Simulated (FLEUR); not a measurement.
# NaTiO2: a ladder in the Hubbard U, part 2 of 2

One start of NaTiO2 is run at each rung of the Hubbard U.

FLEUR MaX-R8.1; PBE with several values of U; all-electron FLAPW, Dirac cores, scalar-relativistic bands.

So far, largest spin moment in the muffin-tin sphere (μB): step 2 (rung 1 (U = 1 eV, J = 0.9 eV on Ti d), start ferro +) 0.766; step 3 (rung 2 (U = 2.5 eV, J = 0.9 eV on Ti d), start ferro +) 0.855; step 4 (rung 3 (U = 4 eV, J = 0.9 eV on Ti d), start ferro +) 0.874; step 5 (rung 4 (U = 5.5 eV, J = 0.9 eV on Ti d), start ferro +) 0.894.

### Step 6. Rung 5 (U = 7 eV, J = 0.9 eV on Ti d), start ferro +

Level of this step: PBE with U = 7 eV, J = 0.9 eV on Ti d; all-electron FLAPW, Dirac cores, scalar-relativistic bands (FLEUR).

inp.xml reads:

```
<?xml version="1.0" encoding="UTF-8" standalone="no"?>
<fleurInput fleurInputVersion="0.39">
   <comment>
      NaTiO2
   </comment>
   <calculationSetup>
      <cutoffs Kmax="4.35" Gmax="13.0" GmaxXC="13.0" numbands="0"/>
      <scfLoop itmax="130" minDistance="0.0001" maxIterBroyd="15" imix="Anderson" alpha="0.05" precondParam="0.0" spinf="2.0" sdNocoIR="T"/>
      <coreElectrons ctail="T" frcor="F" kcrel="1" coretail_lmax="0"/>
      <xcFunctional name="pbe" relativisticCorrections="F"/>
      <magnetism jspins="2"/>
      <soc l_soc="F" theta="0.0" phi="0.0" spav="F"/>
      <expertModes spex="0" secvar="F"/>
      <geometryOptimization l_f="F" forcealpha="1.0" forcemix="BFGS" epsdisp="0.00001" epsforce="0.00001"/>
      <ldaU l_linMix="F" mixParam="0.05" spinf="1.0"/>
   </calculationSetup>
   <cell>
      <bzIntegration valenceElectrons="33.0" mode="hist" fermiSmearingEnergy="0.00110248">
         <kPointListSelection listName="default-1"/>
         <xi:include xmlns:xi="http://www.w3.org/2001/XInclude" href="kpts.xml"> </xi:include>
      </bzIntegration>
      <xi:include xmlns:xi="http://www.w3.org/2001/XInclude" href="sym.xml"> </xi:include>
      <bulkLattice scale="1.0">
         <bravaisMatrix>
            <row-1>    2.8470452221828917     1.6437423253806391    10.2027173099788619</row-1>
            <row-2>   -2.8470452221828917     1.6437423253806391    10.2027173099788619</row-2>
            <row-3>    0.0000000000000000    -3.2874846509124560    10.2027173099599651</row-3>
         </bravaisMatrix>
      </bulkLattice>
   </cell>
   <atomSpecies>
      <species name="Sodium (Na)" element="Na" atomicNumber="11">
         <mtSphere radius="2.8" gridPoints="925" logIncrement="0.012"/>
         <atomicCutoffs lmax="10" lnonsphr="8"/>
         <electronConfig flipSpins="F">
            <coreConfig>(1s1/2)</coreConfig>
            <valenceConfig>(2s1/2) (2p1/2) (2p3/2) (3s1/2)</valenceConfig>
            <stateOccupation state="(3s1/2)" spinUp="0.500000" spinDown="0.500000"/>
         </electronConfig>
         <energyParameters s="3" p="3" d="3" f="4"/>
         <lo type="SCLO" l="0" n="2" eDeriv="0"/>
         <lo type="SCLO" l="1" n="2" eDeriv="0"/>
      </species>
      <species name="Titanium (1.002" element="Ti" atomicNumber="22">
         <mtSphere radius="2.44" gridPoints="807" logIncrement="0.015"/>
         <atomicCutoffs lmax="10" lnonsphr="8"/>
         <electronConfig flipSpins="F">
            <coreConfig>(1s1/2) (2s1/2) (2p1/2) (2p3/2)</coreConfig>
            <valenceConfig>(3s1/2) (3p1/2) (3p3/2) (4s1/2) (3d3/2) (3d5/2)</valenceConfig>
            <stateOccupation state="(3d3/2)" spinUp="0.4" spinDown="0.4"/>
            <stateOccupation state="(3d5/2)" spinUp="1.101" spinDown="0.099"/>
         </electronConfig>
         <energyParameters s="4" p="4" d="3" f="4"/>
         <ldaU l="2" U="7.0" J="0.9" l_amf="F"/>
         <lo type="SCLO" l="0" n="3" eDeriv="0"/>
         <lo type="SCLO" l="1" n="3" eDeriv="0"/>
      </species>
      <species name="Oxygen (O)" element="O" atomicNumber="8">
         <mtSphere radius="1.38" gridPoints="457" logIncrement="0.023"/>
         <atomicCutoffs lmax="6" lnonsphr="4"/>
         <electronConfig flipSpins="F">
            <coreConfig>(1s1/2)</coreConfig>
            <valenceConfig>(2s1/2) (2p1/2) (2p3/2)</valenceConfig>
            <stateOccupation state="(2p1/2)" spinUp="0.666667" spinDown="0.666667"/>
            <stateOccupation state="(2p3/2)" spinUp="1.333333" spinDown="1.333333"/>
         </electronConfig>
         <energyParameters s="2" p="2" d="3" f="4"/>
      </species>
   </atomSpecies>
   <atomGroups>
      <atomGroup species="Sodium (Na)">
         <relPos label="                   1">.0000000000 .0000000000 .0000000000</relPos>
         <force calculate="T" relaxXYZ="TTT"/>
      </atomGroup>
      <atomGroup species="Titanium (1.002">
         <relPos label="                   2">1.000/2.000 1.000/2.000 1.000/2.000</relPos>
         <force calculate="T" relaxXYZ="TTT"/>
      </atomGroup>
      <atomGroup species="Oxygen (O)">
         <relPos label="                   3">-.2361963900 -.2361963900 -.2361963900</relPos>
         <relPos label="                   4">.2361963900 .2361963900 .2361963900</relPos>
         <force calculate="T" relaxXYZ="TTT"/>
      </atomGroup>
   </atomGroups>
   <output dos="F" band="F" slice="F">
      <bandDOS minEnergy="-.5*Htr" maxEnergy="0.5*Htr" sigma="0.015" storeEVData="T"/>
      <plotting iplot="0" polar="F">
         <plot TwoD="T" vec1="  1.0  0.0  0.0" vec2="  0.0  1.0  0.0" vec3="  0.0  0.0  1.0" zero="  0.0  0.0  0.0" file="plot"/>
      </plotting>
      <moessbauerParams electricFieldGradient="F" isomerShift="F" coreHyperfine="F" valenceHyperfine="F"/>
   </output>
</fleurInput>
```

crystal.txt reads:

```
NaTiO2
&input film=F cartesian=F /
1.50659145001  0.86983097920  5.39904548980
-1.50659145001  0.86983097920  5.39904548980
0.00000000000  -1.73966195848  5.39904548979
1.8897261246
1.0 1.0 1.0

4
11 0.00000000000  0.00000000000  0.00000000000
22 0.50000000000  0.50000000000  0.50000000000 : 1.002
8 0.76380361000  0.76380361000  0.76380361000
8 0.23619639000  0.23619639000  0.23619639000

&kpt div1=8 div2=8 div3=8 gamma=T /
```

Launch:

```
$ OMP_NUM_THREADS=1 inpgen -f crystal.txt > inpgen.log  # inp.xml is then edited as shown
$ OMP_NUM_THREADS=1 mpirun -n 4 fleur_MPI > fleur.log
```

Log:

```text
[banner, memory and clock lines left out]
Welcome to FLEUR        (www.flapw.de)
      MaX-Release 8.1          (www.max-centre.eu)

 ========== k-point set info ==========
 Selected k-point list: default-1
 k-point list type: mesh
 0 x 0 x 0
 Number of k points: 68

 [... set-up left out ...]
 no density matrix found ... skipping LDA+U
 [... lines of the core solver left out ...]
 Reset of history
 Iteration:     1   Distance:      26.84886468 me/bohr^3
 [... lines of the core solver left out ...]
 Iteration:     2   Distance:      25.51693725 me/bohr^3
[...]
[... left out ...]
            <freeEnergy value="-1166.8060935375"/>
            <extrapolationTo0K value="-1166.8060689333"/>
         </totalEnergy>
         [... left out ...]
         <ldaUDensityMatrixConvergence>
            <distance spin="1" distance="0.000006"/>
            <distance spin="2" distance="0.000001"/>
         </ldaUDensityMatrixConvergence>
         <densityConvergence units="me/bohr^3">
            <chargeDensity spin="1" distance="0.0000423465"/>
            <chargeDensity spin="2" distance="0.0000287446"/>
            <overallChargeDensity distance="0.0000595649"/>
            <spinDensity distance="0.0000411213"/>
         </densityConvergence>
      </iteration>
```

Wall time 55 s (4 MPI ranks of Intel Xeon 6975P-C (Granite Rapids), shared host); peak memory 0.35 GiB; 3.7 min of CPU time.

Read from the output:

| Item | Value |
| --- | --- |
| free energy | -31750.4113 eV |
| program's band gap on this mesh (in a metal only a level spacing) | 5.90e-4 eV |
| magnetization | 1 μB |
| final state | ferromagnetic |
| largest moment | 0.9165 μB |

The largest moment moves by +0.02 μB from rung 4, at 1.00 times its CPU time.

### Step 7. Rung 6 (U = 8.5 eV, J = 0.9 eV on Ti d), start ferro +

inp.xml: that of step 6 with these lines changed.

```diff
@@ -53,3 +53,3 @@
          <energyParameters s="4" p="4" d="3" f="4"/>
-         <ldaU l="2" U="7.0" J="0.9" l_amf="F"/>
+         <ldaU l="2" U="8.5" J="0.9" l_amf="F"/>
          <lo type="SCLO" l="0" n="3" eDeriv="0"/>
```

crystal.txt is that of step 6.

Log:

```text
[banner, memory and clock lines left out]
Welcome to FLEUR        (www.flapw.de)
      MaX-Release 8.1          (www.max-centre.eu)

 ========== k-point set info ==========
 Selected k-point list: default-1
 k-point list type: mesh
 0 x 0 x 0
 Number of k points: 68

 [... set-up left out ...]
 no density matrix found ... skipping LDA+U
 [... lines of the core solver left out ...]
 Reset of history
 Iteration:     1   Distance:      26.84886468 me/bohr^3
 [... lines of the core solver left out ...]
 Iteration:     2   Distance:      26.10646681 me/bohr^3
[...]
[... left out ...]
            <freeEnergy value="-1166.7716542112"/>
            <extrapolationTo0K value="-1166.7716254067"/>
         </totalEnergy>
         [... left out ...]
         <ldaUDensityMatrixConvergence>
            <distance spin="1" distance="0.000003"/>
            <distance spin="2" distance="0.000001"/>
         </ldaUDensityMatrixConvergence>
         <densityConvergence units="me/bohr^3">
            <chargeDensity spin="1" distance="0.0000482391"/>
            <chargeDensity spin="2" distance="0.0000327073"/>
            <overallChargeDensity distance="0.0000678107"/>
            <spinDensity distance="0.0000468537"/>
         </densityConvergence>
      </iteration>
```

Run time: 58 s. Hardware: 4 MPI ranks; peak memory 0.36 GiB.

This step gave:

```yaml
free_energy: -31749.4741 eV
program_s_band_gap_on_this_mesh_in_a_metal_only_a_level_spacing: 0 eV
magnetization: 1 μB
final_state: ferromagnetic
largest_moment: 0.9427 μB
```

The largest moment moves by +0.03 μB from rung 5, at 1.0 times its CPU time.

### Step 8. Side by side

Ladder, by row:

```
rung    U, J (eV)  state from the first start  moment, first (μB)  CPU time (s), all starts
   1    Ti 1, 0.9               ferromagnetic              0.7664                     296.7
   2  Ti 2.5, 0.9               ferromagnetic              0.8552                     221.9
   3    Ti 4, 0.9               ferromagnetic              0.8736                     221.2
   4  Ti 5.5, 0.9               ferromagnetic              0.8938                     221.2
   5    Ti 7, 0.9               ferromagnetic              0.9165                     220.6
   6  Ti 8.5, 0.9               ferromagnetic              0.9427                     231.1
```

### Step 9. Outcome

* range of the moment in the table, first start: 0.766 to 0.943 μB
* range of CPU time: 3.7 min to 4.9 min

**Reading.** From the smallest U to the largest the moment goes from 0.766 to 0.943 μB. Only the parallel order fits this cell, so the ladder says nothing of other orders.

[Logs and program files are shortened in this print: banners, set-up blocks, solver, clock and traceback lines can be left out without a mark of their own.]

[Logs are printed without paths, hosts, clocks, repeated set-up lines and the standing remarks that a program may print on its own settings, such as how far it seeks lower states.]

[Hosts, paths, dates, database ids (printed as entryN), source tags and the programs' standing remarks are cut or masked in the printed files.]

[Where a cell is said to come from a database of computed structures, the database is the Materials Project.]
